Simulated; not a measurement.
# Li2O (Fm-3m): the host for defect calculations, part 3 of 4

Aim: the runs on the perfect crystal Li2O (Fm-3m) that a defect calculation needs first.

Plane-wave PAW DFPT, PBEsol; dielectric tensors, Born charges and zone-centre modes of the host; PAW set soft_1 (the session's first sound run).

So far. Step 2 (Dielectric tensors of the host): The electronic dielectric tensor is isotropic, 2.94. The static dielectric tensor is isotropic, 7.44.

**4. Defect free supercell relaxed from displaced atoms**

This step: plane-wave PAW DFT, PBEsol; relaxation of the defect-free supercell from random displacements, a test of the host's stability; PAW set soft_1.

The input, pristine.rattled/input.yaml:

```yaml
crystal:
  lattice:
    - [0.0, 6.8671892579, 6.8671892579]
    - [6.8671892579, 0.0, 6.8671892579]
    - [6.8671892579, 6.8671892579, 0.0]
  atoms:
    - { symbol: Li, position: [0.25, 0.25, 0.25] }
    - { symbol: Li, position: [0.0833333333, 0.0833333333, 0.0833333333] }
    - { symbol: O, position: [0.0, 0.0, 0.0] }
    - { symbol: Li, position: [0.25, 0.25, 0.5833333333] }
    - { symbol: Li, position: [0.0833333333, 0.0833333333, 0.4166666667] }
    - { symbol: O, position: [0.0, 0.0, 0.3333333333] }
    - { symbol: Li, position: [0.25, 0.25, 0.9166666667] }
    - { symbol: Li, position: [0.0833333333, 0.0833333333, 0.75] }
    - { symbol: O, position: [0.0, 0.0, 0.6666666667] }
    - { symbol: Li, position: [0.25, 0.5833333333, 0.25] }
    - { symbol: Li, position: [0.0833333333, 0.4166666667, 0.0833333333] }
    - { symbol: O, position: [0.0, 0.3333333333, 0.0] }
    - { symbol: Li, position: [0.25, 0.5833333333, 0.5833333333] }
    - { symbol: Li, position: [0.0833333333, 0.4166666667, 0.4166666667] }
    - { symbol: O, position: [0.0, 0.3333333333, 0.3333333333] }
    - { symbol: Li, position: [0.25, 0.5833333333, 0.9166666667] }
    - { symbol: Li, position: [0.0833333333, 0.4166666667, 0.75] }
    - { symbol: O, position: [0.0, 0.3333333333, 0.6666666667] }
    - { symbol: Li, position: [0.25, 0.9166666667, 0.25] }
    - { symbol: Li, position: [0.0833333333, 0.75, 0.0833333333] }
    - { symbol: O, position: [0.0, 0.6666666667, 0.0] }
    - { symbol: Li, position: [0.25, 0.9166666667, 0.5833333333] }
    - { symbol: Li, position: [0.0833333333, 0.75, 0.4166666667] }
    - { symbol: O, position: [0.0, 0.6666666667, 0.3333333333] }
    - { symbol: Li, position: [0.25, 0.9166666667, 0.9166666667] }
    - { symbol: Li, position: [0.0833333333, 0.75, 0.75] }
    - { symbol: O, position: [0.0, 0.6666666667, 0.6666666667] }
    - { symbol: Li, position: [0.5833333333, 0.25, 0.25] }
    - { symbol: Li, position: [0.4166666667, 0.0833333333, 0.0833333333] }
    - { symbol: O, position: [0.3333333333, 0.0, 0.0] }
    - { symbol: Li, position: [0.5833333333, 0.25, 0.5833333333] }
    - { symbol: Li, position: [0.4166666667, 0.0833333333, 0.4166666667] }
    - { symbol: O, position: [0.3333333333, 0.0, 0.3333333333] }
    - { symbol: Li, position: [0.5833333333, 0.25, 0.9166666667] }
    - { symbol: Li, position: [0.4166666667, 0.0833333333, 0.75] }
    - { symbol: O, position: [0.3333333333, 0.0, 0.6666666667] }
    - { symbol: Li, position: [0.5833333333, 0.5833333333, 0.25] }
    - { symbol: Li, position: [0.4166666667, 0.4166666667, 0.0833333333] }
    - { symbol: O, position: [0.3333333333, 0.3333333333, 0.0] }
    - { symbol: Li, position: [0.5833333333, 0.5833333333, 0.5833333333] }
    - { symbol: Li, position: [0.4166666667, 0.4166666667, 0.4166666667] }
    - { symbol: O, position: [0.3333333333, 0.3333333333, 0.3333333333] }
    - { symbol: Li, position: [0.5833333333, 0.5833333333, 0.9166666667] }
    - { symbol: Li, position: [0.4166666667, 0.4166666667, 0.75] }
    - { symbol: O, position: [0.3333333333, 0.3333333333, 0.6666666667] }
    - { symbol: Li, position: [0.5833333333, 0.9166666667, 0.25] }
    - { symbol: Li, position: [0.4166666667, 0.75, 0.0833333333] }
    - { symbol: O, position: [0.3333333333, 0.6666666667, 0.0] }
    - { symbol: Li, position: [0.5833333333, 0.9166666667, 0.5833333333] }
    - { symbol: Li, position: [0.4166666667, 0.75, 0.4166666667] }
    - { symbol: O, position: [0.3333333333, 0.6666666667, 0.3333333333] }
    - { symbol: Li, position: [0.5833333333, 0.9166666667, 0.9166666667] }
    - { symbol: Li, position: [0.4166666667, 0.75, 0.75] }
    - { symbol: O, position: [0.3333333333, 0.6666666667, 0.6666666667] }
    - { symbol: Li, position: [0.9166666667, 0.25, 0.25] }
    - { symbol: Li, position: [0.75, 0.0833333333, 0.0833333333] }
    - { symbol: O, position: [0.6666666667, 0.0, 0.0] }
    - { symbol: Li, position: [0.9166666667, 0.25, 0.5833333333] }
    - { symbol: Li, position: [0.75, 0.0833333333, 0.4166666667] }
    - { symbol: O, position: [0.6666666667, 0.0, 0.3333333333] }
    - { symbol: Li, position: [0.9166666667, 0.25, 0.9166666667] }
    - { symbol: Li, position: [0.75, 0.0833333333, 0.75] }
    - { symbol: O, position: [0.6666666667, 0.0, 0.6666666667] }
    - { symbol: Li, position: [0.9166666667, 0.5833333333, 0.25] }
    - { symbol: Li, position: [0.75, 0.4166666667, 0.0833333333] }
    - { symbol: O, position: [0.6666666667, 0.3333333333, 0.0] }
    - { symbol: Li, position: [0.9166666667, 0.5833333333, 0.5833333333] }
    - { symbol: Li, position: [0.75, 0.4166666667, 0.4166666667] }
    - { symbol: O, position: [0.6666666667, 0.3333333333, 0.3333333333] }
    - { symbol: Li, position: [0.9166666667, 0.5833333333, 0.9166666667] }
    - { symbol: Li, position: [0.75, 0.4166666667, 0.75] }
    - { symbol: O, position: [0.6666666667, 0.3333333333, 0.6666666667] }
    - { symbol: Li, position: [0.9166666667, 0.9166666667, 0.25] }
    - { symbol: Li, position: [0.75, 0.75, 0.0833333333] }
    - { symbol: O, position: [0.6666666667, 0.6666666667, 0.0] }
    - { symbol: Li, position: [0.9166666667, 0.9166666667, 0.5833333333] }
    - { symbol: Li, position: [0.75, 0.75, 0.4166666667] }
    - { symbol: O, position: [0.6666666667, 0.6666666667, 0.3333333333] }
    - { symbol: Li, position: [0.9166666667, 0.9166666667, 0.9166666667] }
    - { symbol: Li, position: [0.75, 0.75, 0.75] }
    - { symbol: O, position: [0.6666666667, 0.6666666667, 0.6666666667] }
basis:
  ecutwfc: 420
  xc_grid: 2
hamiltonian:
  xc: pbesol
  pseudopotentials: { kind: paw, paw: { folder: soft_1 }, xc_functional: pbe }
kpoints:
  mp_grid: { grid: [1, 1, 1] }
scf:
  occupations: { method: fermi_dirac, width: 0.01 }
  max_iter: 100
  lower_state_search: "off"
output:
  forces: true
relax:
  f_tol: 0.015
  max_steps: 120
  random_displacement: { amplitude: 0.06, seed: 8031 }
checkpoint:
  write: "../pristine.rattled.run"
  compress: false
  write_wavefunctions: false
  write_every: 100000
```

On the command line:

```bash
dft run input.yaml --threads 4 --pin off --max-ram 9420MiB --backend cpu --events-out ev --progress --plain --runs-dir out
```

Numbers of over 12 decimals in the logs are rounded to 6 here.

Log:

```text
[...]
Crystal: 81 atoms, lattice volume = 647.690 Å³
Basis set: ecut = 420 eV, 12627 PW (Γ), exchange–correlation on 144×144×144 points (8 copies of the dense FFT grid, shifted against one another)
Bands: 243, of which v1, the nominal top of the filled ones, is band 162 counted from 1 (161 counted from 0)
Symmetry: 1 space group operations
k-points: 1
[...]
SCF iter   1: F=—  HF=-26183.891311 eV  |F-HF|=—  |Δ(HF+E_count)|=         —  Δρ=4.97e-2  dr2=1.06e1  ethr=3.10e-3  ⟨swp⟩=5.0  Hψ=945  notcnv=0  defer=49
[...]
SCF iter   7: F=-26185.271965 eV  HF=-26185.271965 eV  |F-HF|=2.16e-7  |Δ(HF+E_count)|=   3.01e-6  Δρ=9.82e-6  dr2=5.79e-7  ethr=1.74e-9  ⟨swp⟩=3.0  Hψ=571  notcnv=0
SCF 1 converged in 7 iterations: F = -26185.271965 eV  dr2 = 5.79e-7
[...]
relax step   1: F+E_penalty+E_count = -26185.27196476 eV  Δ(F+E_penalty+E_count) = +0.000e0 eV  max|allowed force component| = 6.780e-1 eV/Å  Δτ_max = 0.0000 Å  (7 SCF iters, dr2 threshold 5.63e-6 eV, accepted)
[... the SCF cycles and remarks between the steps are left out from here to the last step ...]
relax step   2: F+E_penalty+E_count = -26185.83170028 eV  Δ(F+E_penalty+E_count) = -5.597e-1 eV  max|allowed force component| = 4.170e-1 eV/Å  Δτ_max = 0.0367 Å  (6 SCF iters, dr2 threshold 2.87e-5 eV, accepted)
relax step   3: F+E_penalty+E_count = -26186.20058659 eV  Δ(F+E_penalty+E_count) = -3.689e-1 eV  max|allowed force component| = 7.953e-3 eV/Å  Δτ_max = 0.0558 Å  (6 SCF iters, dr2 threshold 1.09e-5 eV, accepted)
iter 1 solved again at ethr=1.12e-10 eV; its pass at ethr=3.10e-3 eV (dr2=3.64e-7 eV) is discarded
[...]
SCF iter   6: F=-26186.200587 eV  HF=-26186.200587 eV  |F-HF|=3.64e-12  |Δ(HF+E_count)|=  1.82e-11  Δρ=1.81e-8  dr2=2.24e-12  ethr=1.00e-12  ⟨swp⟩=1.0  Hψ=416  notcnv=0
SCF 4 converged in 6 iterations: F = -26186.200587 eV  dr2 = 2.24e-12
relax step   4: F+E_penalty+E_count = -26186.20058673 eV  Δ(F+E_penalty+E_count) = -1.431e-7 eV  max|allowed force component| = 7.930e-3 eV/Å  Δτ_max = 0.0000 Å  (6 SCF iters, accepted)
SCF converged after 6 iterations
Free energy (F): -26186.200587 eV
[...]
Internal energy: -26186.200587 eV  (E = F + TS)
E sigma→0 (E₀):  -26186.200587 eV
Fermi energy:    5.647115 eV
[...]
--- Forces (eV/Å), atoms counted from 1 ---
  atom   1  Li     0.00194430    -0.00068910     0.00307534
  atom   2  Li     0.00010259     0.00403588    -0.00518517
  atom   3  O     -0.00150479    -0.00098899    -0.00232139
  atom   4  Li    -0.00290124     0.00175443     0.00067011
  atom   5  Li     0.00011773    -0.00312277     0.00416166
  atom   6  O      0.00070811     0.00113256    -0.00295972
  atom   7  Li     0.00359764    -0.00116672     0.00010839
  atom   8  Li     0.00115982    -0.00114969     0.00603108
  atom   9  O      0.00133431    -0.00095129     0.00189785
  atom  10  Li    -0.00282026    -0.00004744    -0.00781017
  atom  11  Li    -0.00220213     0.00081201    -0.00355760
  atom  12  O      0.00120261    -0.00008935     0.00178836
  atom  13  Li     0.00152526     0.00169948     0.00691841
  atom  14  Li     0.00200878    -0.00210188    -0.00508324
  atom  15  O      0.00141729    -0.00133473    -0.00103036
  atom  16  Li     0.00399146     0.00137611     0.00087900
  atom  17  Li     0.00396072     0.00047781     0.00584467
  atom  18  O     -0.00215460    -0.00000924     0.00126160
  atom  19  Li     0.00709437     0.00134212    -0.00224799
  atom  20  Li     0.00002731     0.00093857     0.00046090
  atom  21  O     -0.00187535     0.00070775    -0.00296801
  atom  22  Li    -0.00099881     0.00049047    -0.00668778
  atom  23  Li    -0.00265424    -0.00139856    -0.00237829
  atom  24  O     -0.00350156     0.00457146     0.00009760
  atom  25  Li    -0.00067810     0.00107973     0.00444532
  atom  26  Li    -0.00046305    -0.00187460    -0.00244488
  atom  27  O     -0.00103963    -0.00303640    -0.00124165
  atom  28  Li     0.00280055    -0.00099715    -0.00419784
  atom  29  Li     0.00194230     0.00152183    -0.00371643
  atom  30  O     -0.00210289     0.00039372     0.00540409
  atom  31  Li     0.00398084    -0.00720482     0.00035091
  atom  32  Li    -0.00223843    -0.00336138    -0.00476181
  atom  33  O      0.00057467     0.00456672    -0.00148281
  atom  34  Li    -0.00422985    -0.00140438    -0.00276873
  atom  35  Li     0.00098591    -0.00077780    -0.00230079
  atom  36  O     -0.00102229     0.00088650    -0.00133814
  atom  37  Li    -0.00388852     0.00291940     0.00303013
  atom  38  Li     0.00032668     0.00008253     0.00549699
  atom  39  O      0.00375431     0.00018198     0.00047220
  atom  40  Li    -0.00407885    -0.00151538     0.00014468
[...]
atom  70  Li    -0.00071157     0.00185709    -0.00047041
  atom  71  Li     0.00050551     0.00040153     0.00451167
  atom  72  O     -0.00248029    -0.00147231     0.00151057
  atom  73  Li     0.00396837     0.00230722    -0.00191746
  atom  74  Li     0.00416739     0.00154824     0.00068187
  atom  75  O     -0.00359418     0.00102350     0.00212210
  atom  76  Li    -0.00312601     0.00355635     0.00245504
  atom  77  Li    -0.00346411     0.00358846    -0.00430994
  atom  78  O      0.00019602    -0.00242330    -0.00252378
  atom  79  Li    -0.00297157    -0.00223478    -0.00005401
  atom  80  Li    -0.00238875    -0.00343434     0.00281010
  atom  81  O     -0.00006708    -0.00175753    -0.00008928
  max |Σ_I F_I| component: 2.90e-6 eV/Å
--- Relaxed structure (4 steps of the walk, 4 accepted, 0 SCFs on fresh bases) ---
  F+E_penalty+E_count = -26186.20058673 eV   max|allowed force component| = 7.930e-3 eV/Å
  atoms:
    - { symbol: Li, position: [0.250377, 0.249680, 0.251084] }
    - { symbol: Li, position: [0.083748, 0.083640, 0.084083] }
    - { symbol: O, position: [0.000373, 9.774352142811999e-6, 0.000977] }
    - { symbol: Li, position: [0.250273, 0.249933, 0.584382] }
    - { symbol: Li, position: [0.083835, 0.082941, 0.417715] }
    - { symbol: O, position: [0.000469, 6.31814512781598e-5, 0.334190] }
    - { symbol: Li, position: [0.250561, 0.250032, 0.917448] }
    - { symbol: Li, position: [0.083601, 0.083209, 0.751103] }
    - { symbol: O, position: [0.000486, 2.2861673215436628e-6, 0.667567] }
    - { symbol: Li, position: [0.250599, 0.583658, 0.250818] }
    - { symbol: Li, position: [0.083822, 0.416764, 0.084234] }
    - { symbol: O, position: [0.000427, 0.333341, 0.000940] }
    - { symbol: Li, position: [0.250118, 0.583074, 0.584502] }
    - { symbol: Li, position: [0.084090, 0.416857, 0.417344] }
    - { symbol: O, position: [0.000519, 0.333334, 0.334242] }
    - { symbol: Li, position: [0.250496, 0.583230, 0.917479] }
    - { symbol: Li, position: [0.083532, 0.416385, 0.751105] }
    - { symbol: O, position: [0.000371, 0.333326, 0.667628] }
    - { symbol: Li, position: [0.250649, 0.916614, 0.250574] }
    - { symbol: Li, position: [0.083747, 0.749850, 0.084301] }
    - { symbol: O, position: [0.000451, 0.666705, 0.000928] }
    - { symbol: Li, position: [0.250671, 0.916901, 0.584090] }
    - { symbol: Li, position: [0.083707, 0.750174, 0.417669] }
    - { symbol: O, position: [0.000383, 0.666813, 0.334235] }
    - { symbol: Li, position: [0.250271, 0.916624, 0.917764] }
    - { symbol: Li, position: [0.083896, 0.750200, 0.750788] }
    - { symbol: O, position: [0.000396, 0.666634, 0.667686] }
    - { symbol: Li, position: [0.583970, 0.250163, 0.250713] }
    - { symbol: Li, position: [0.417195, 0.083416, 0.084026] }
    - { symbol: O, position: [0.333792, -2.8550158600176845e-5, 0.000859] }
    - { symbol: Li, position: [0.583956, 0.249737, 0.584367] }
    - { symbol: Li, position: [0.417395, 0.083429, 0.417518] }
    - { symbol: O, position: [0.333781, -1.4388403976023367e-5, 0.334167] }
    - { symbol: Li, position: [0.583746, 0.250120, 0.917641] }
    - { symbol: Li, position: [0.417106, 0.083281, 0.750899] }
    - { symbol: O, position: [0.333771, -4.4716085436935504e-6, 0.667642] }
    - { symbol: Li, position: [0.583518, 0.583386, 0.251114] }
    - { symbol: Li, position: [0.416797, 0.416505, 0.084541] }
    - { symbol: O, position: [0.333823, 0.333285, 0.000846] }
    - { symbol: Li, position: [0.583758, 0.583552, 0.584315] }
    - { symbol: Li, position: [0.417106, 0.416441, 0.417770] }
    - { symbol: O, position: [0.333774, 0.333250, 0.334296] }
    - { symbol: Li, position: [0.583864, 0.582822, 0.917758] }
    - { symbol: Li, position: [0.417245, 0.416795, 0.750666] }
    - { symbol: O, position: [0.333765, 0.333273, 0.667629] }
    - { symbol: Li, position: [0.583492, 0.916475, 0.250966] }
    - { symbol: Li, position: [0.417502, 0.749979, 0.083929] }
    - { symbol: O, position: [0.333815, 0.666557, 0.000947] }
    - { symbol: Li, position: [0.583871, 0.916489, 0.584444] }
    - { symbol: Li, position: [0.416739, 0.749793, 0.417934] }
    - { symbol: O, position: [0.333738, 0.666645, 0.334317] }
    - { symbol: Li, position: [0.584003, 0.916840, 0.917324] }
    - { symbol: Li, position: [0.416979, 0.749939, 0.751195] }
    - { symbol: O, position: [0.333718, 0.666694, 0.667608] }
    - { symbol: Li, position: [0.917192, 0.250048, 0.251092] }
    - { symbol: Li, position: [0.750184, 0.083099, 0.084581] }
    - { symbol: O, position: [0.667103, -3.412975838612553e-7, 0.000876] }
    - { symbol: Li, position: [0.917492, 0.250200, 0.583772] }
    - { symbol: Li, position: [0.750371, 0.083368, 0.417517] }
    - { symbol: O, position: [0.667092, -4.014857103684655e-5, 0.334310] }
    - { symbol: Li, position: [0.916709, 0.249896, 0.917860] }
    - { symbol: Li, position: [0.750677, 0.083610, 0.750733] }
    - { symbol: O, position: [0.667217, -4.267469131141732e-5, 0.667544] }
    - { symbol: Li, position: [0.916966, 0.583258, 0.251158] }
    - { symbol: Li, position: [0.750686, 0.416790, 0.084267] }
    - { symbol: O, position: [0.667099, 0.333274, 0.001011] }
    - { symbol: Li, position: [0.916945, 0.583444, 0.584249] }
    - { symbol: Li, position: [0.750214, 0.416728, 0.417754] }
    - { symbol: O, position: [0.667124, 0.333353, 0.334290] }
    - { symbol: Li, position: [0.917292, 0.583407, 0.917454] }
    - { symbol: Li, position: [0.750493, 0.416508, 0.750861] }
    - { symbol: O, position: [0.667136, 0.333369, 0.667596] }
    - { symbol: Li, position: [0.917303, 0.916728, 0.250722] }
    - { symbol: Li, position: [0.750466, 0.749850, 0.084240] }
    - { symbol: O, position: [0.667101, 0.666643, 0.000987] }
    - { symbol: Li, position: [0.916831, 0.916682, 0.584398] }
    - { symbol: Li, position: [0.750381, 0.750329, 0.417427] }
    - { symbol: O, position: [0.667051, 0.666663, 0.334334] }
    - { symbol: Li, position: [0.917013, 0.916632, 0.917749] }
    - { symbol: Li, position: [0.750365, 0.749755, 0.751233] }
    - { symbol: O, position: [0.667089, 0.666606, 0.667707] }
```

Run time: 11 s. Hardware: 4 threads of Arm Neoverse V2, shared host; peak memory 0.84 GiB; 39 s of CPU time.

Relaxation path:

```
step  energy less that of the first step (eV)  largest force component (eV/Å)
   1                                   0.0000                          0.6780
   2                                  -0.5597                          0.4170
   3                                  -0.9286                          0.0080
   4                                  -0.9286                          0.0079
```

The relaxation ends 11 meV an atom lower than the displaced start, with a largest force component of 0.0079 eV/Å.

**5. Host on a dense mesh**

This step: plane-wave PAW DFT, PBEsol; single point of the defect-free host, a test of the k-point sampling; PAW set soft_1.

System of this step: Li2O (Fm-3m). It takes space group Fm-3m (No. 225, cubic). The conventional cell has a = 4.578 Å, b = 4.578 Å, c = 4.578 Å, α = 90.00°, β = 90.00°, γ = 90.00°. Nearest to Li lie 4 O at 1.98 Å. Nearest to O lie 8 Li at 1.98 Å. Farther neighbours and most contacts between anions are not listed.

The input, dense/input.yaml:

```yaml
crystal:
  lattice:
    - [0.0, 2.289063086, 2.289063086]
    - [2.289063086, 0.0, 2.289063086]
    - [2.289063086, 2.289063086, 0.0]
  atoms:
    - { symbol: Li, position: [0.75, 0.75, 0.75] }
    - { symbol: Li, position: [0.25, 0.25, 0.25] }
    - { symbol: O, position: [0.0, 0.0, 0.0] }
basis:
  ecutwfc: 420
  xc_grid: 2
hamiltonian:
  xc: pbesol
  pseudopotentials: { kind: paw, paw: { folder: soft_1 }, xc_functional: pbe }
kpoints:
  mp_grid: { grid: [10, 10, 10] }
scf:
  occupations: { method: fermi_dirac, width: 0.01 }
  max_iter: 100
  lower_state_search: "off"
checkpoint:
  write: "../dense.run"
  compress: false
  write_wavefunctions: false
  write_every: 100000
```

Log:

```text
[...]
Crystal: 3 atoms, lattice volume = 23.989 Å³
Basis set: ecut = 420 eV, 459 PW (Γ), exchange–correlation on 48×48×48 points (8 copies of the dense FFT grid, shifted against one another)
Bands: 10, of which v1, the nominal top of the filled ones, is band 6 counted from 1 (5 counted from 0)
Symmetry: 48 space group operations
[...]
k-points: 47 of 1000
[...]
SCF iter   1: F=—  HF=-969.829073 eV  |F-HF|=—  |Δ(HF+E_count)|=         —  Δρ=4.95e-2  dr2=3.72e-1  ethr=3.10e-3  ⟨swp⟩=5.4  Hψ=2626  notcnv=0
[...]
SCF iter   6: F=-969.885048 eV  HF=-969.885048 eV  |F-HF|=3.83e-10  |Δ(HF+E_count)|=   1.19e-8  Δρ=2.70e-6  dr2=1.65e-9  ethr=8.33e-10  ⟨swp⟩=2.0  Hψ=928  notcnv=0
SCF 1 converged in 6 iterations: F = -969.885048 eV  dr2 = 1.65e-9
[...]
SCF converged after 6 iterations
Free energy (F): -969.885048 eV
[...]
Internal energy: -969.885048 eV  (E = F + TS)
E sigma→0 (E₀):  -969.885048 eV
Fermi energy:    5.387727 eV
[...]
```

The job ended after 0.26 s (4 threads; peak memory 0.25 GiB).

(Part 3 of 4 ends here.)

[Logs are printed without paths, hosts, clocks, repeated set-up lines and the standing remarks that a program may print on its own settings, such as how far it seeks lower states.]

[Hosts, paths, dates, database ids (printed as entryN), source tags and the programs' standing remarks are cut or masked in the printed files.]

[Runs of the host that timed out are not shown.]

[For some hosts the program warned that the k-mesh of the response run may be too coarse for force constants and the static dielectric constant; such warnings are not always shown.]
